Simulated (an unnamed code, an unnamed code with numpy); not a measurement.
## Th2TeN2: gap shift against temperature, fitted and tested on a withheld row

System: Th2TeN2, 2 Th, 1 Te and 2 N in the cell, space group I4/mmm. Cell as run: a = 7.122, b = 7.122, c = 7.122 Å, angles 146.6, 146.6, 48.0°, 5 atoms. From the study “Th2TeN2: the band gap under zero-point and thermal motion”.

Method: DFT PBEsol, scalar-relativistic, plane waves, PAW (unnamed code). Settings shared by all rows: cutoff 420 eV. Spin–orbit coupling is left out, which can shift and split bands of the heavier elements. The cell is held at the given size, where this functional leaves a pressure of -2.1 GPa; gaps, masses and elastic constants belong to that cell.

Zone-centre optical modes alone, quadratic order; the 6 highest of 8 sets.

The table, with one value held back:

| temperature (K) | gap shift (meV) |
| --- | --- |
| 0 | 12.2 |
| 100 | 13.8 |
| 200 | ? |
| 300 | 24.8 |
| 400 | 31.6 |

**Question.** What gap shift should the row at temperature = 200 K hold? Fit a suitable law to the other rows.

**Law.** Each mode shifts a level in proportion to n + 1/2, with n its Bose–Einstein occupation. With one effective oscillator the shift is a straight line in n = 1/(exp(Θ/T) − 1); trying Θ in steps of 10 K on the rows given, the residuals are least at Θ = 270 K. In symbols, ΔE = c0 + c1 n, with gap shift in meV.

**Fit.** Least squares on 4 rows: the means are 0.448617 for n and 20.6 for the value; the sums about the means are Sxx = 0.745543 and Sxy = 13.7979. So c1 = Sxy/Sxx = 18.507 and c0 = 20.6 − c1 × 0.448617 = 12.297.

| temperature (K) | n | computed | fit | computed − fit |
| --- | --- | --- | --- | --- |
| 0 | 0 | 12.2 | 12.30 | -0.10 |
| 100 | 0.072048 | 13.8 | 13.63 | 0.17 |
| 300 | 0.68512 | 24.8 | 24.98 | -0.18 |
| 400 | 1.0373 | 31.6 | 31.49 | 0.11 |

With one oscillator the zero-point shift would be half of c1, 9.25 meV; the intercept gives 12.3 meV.

**Prediction.** At temperature = 200 K, n = 0.34997, so the law predicts 18.77 meV. The computed value is 18.6 meV, 0.17 below the prediction (0.9 % of it). The row lies between fitted rows, so this is an interpolation. The miss is about equal to the rms residual of the fit, 0.14.

Wall times in the study that this comes from, which may hold more runs than are used here (unnamed code, PBEsol, Th2TeN2, 5 atoms, cutoff 420 eV), all on 4 threads of Arm Neoverse V2, shared host:

| run | k-mesh | dense mesh | runs | wall time |
| --- | --- | --- | --- | --- |
| SCF | 6×6×6 | – | 1 | 2.1 s |
| relaxation of atoms | 10×10×10 | – | 1 | 27 s |
| SCF, dense-mesh levels and bands, from a saved state | 10×10×10 | 12×12×12 | 1 | 10 s |
| SCF and states at listed k-points, from a saved state | 10×10×10 | – | 4 | 4.1 to 10 s each |
| DFPT phonons | 10×10×10 | – | 1 | 9.8 min |
| SCF and states at listed k-points | 10×10×10 | – | 12 | 5.7 to 33 s each |

[Hosts, paths, dates, database ids (printed as entryN), source tags and the programs' standing remarks are cut or masked in the printed files.]
